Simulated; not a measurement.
# Calculated records

How Mg3Sb2 (P-3m1) expands on warming. Symmetry: P-3m1, No. 164, trigonal system. The conventional cell has a = 4.499 Å, b = 4.499 Å, c = 7.116 Å, α = 90.00°, β = 90.00°, γ = 120.00°. Nearest to Mg lie 4 Sb at 2.79 to 2.90 Å. Nearest to Mg lie 6 Sb at 3.05 Å. Nearest to Sb lie 7 Mg at 2.79 to 3.05 Å. Farther neighbours are not listed. The calculation used DFT LDA, scalar-relativistic, plane waves, PAW; PAW set soft_1, with cutoff 487.2 eV, 10×10×6 k-mesh, Gaussian occupations, smearing width 0.01 eV, search for lower states off, highest temperature 800 K, menu sort converge, 2×2×1 q-mesh, PAW set soft 1 in one of its runs. The settings of these figures are LDA, 487.2 eV, k 10×10×6, q 2×2×1, the volume expansion coefficient at 298 K is 59.27 1e-6/K and the C_P at 298 K is 24.37 J/mol-atom/K. The entropy at 298 K is 37.66 J/mol-atom/K and the isothermal bulk modulus at 298 K is 42.45 GPa. The Grüneisen parameter at 298 K is 1.624, the volume at 298 K is 25.40 Å³/atom and the principal linear expansion coefficients at 298 K are 17.65, 17.65, 23.97 1e-6/K. It took 4 runs, 54 min in all on 8 threads of Arm Neoverse V1, shared host (the runs of this entry). Near room temperature Mg3Sb2 expands by 59.3 × 10⁻⁶/K in volume by LDA, with C_P = 24.4 J/(mol K) per mole of atoms and B_T = 42.4 GPa. The expansion is anisotropic: the principal values at 298 K run from 17.6 to 24.0 × 10⁻⁶/K. The database entry behind the starting cell differs from later determinations by our own check (about 0.5 % long). The program's warnings: thermal expansion settings. Between 298.15 and 800 K the bulk modulus falls by 33 % and the Grüneisen parameter grows; in this range the quasi-harmonic approximation, which lacks anharmonicity at fixed volume, tends to overshoot. The program warned that the phonons of some cells were interpolated without the dipole term.

[Hosts, paths, dates, database ids (printed as entryN), source tags and the programs' standing remarks are cut or masked in the printed files.]

[A step with changed settings may run another functional than the one named; its input shows which.]
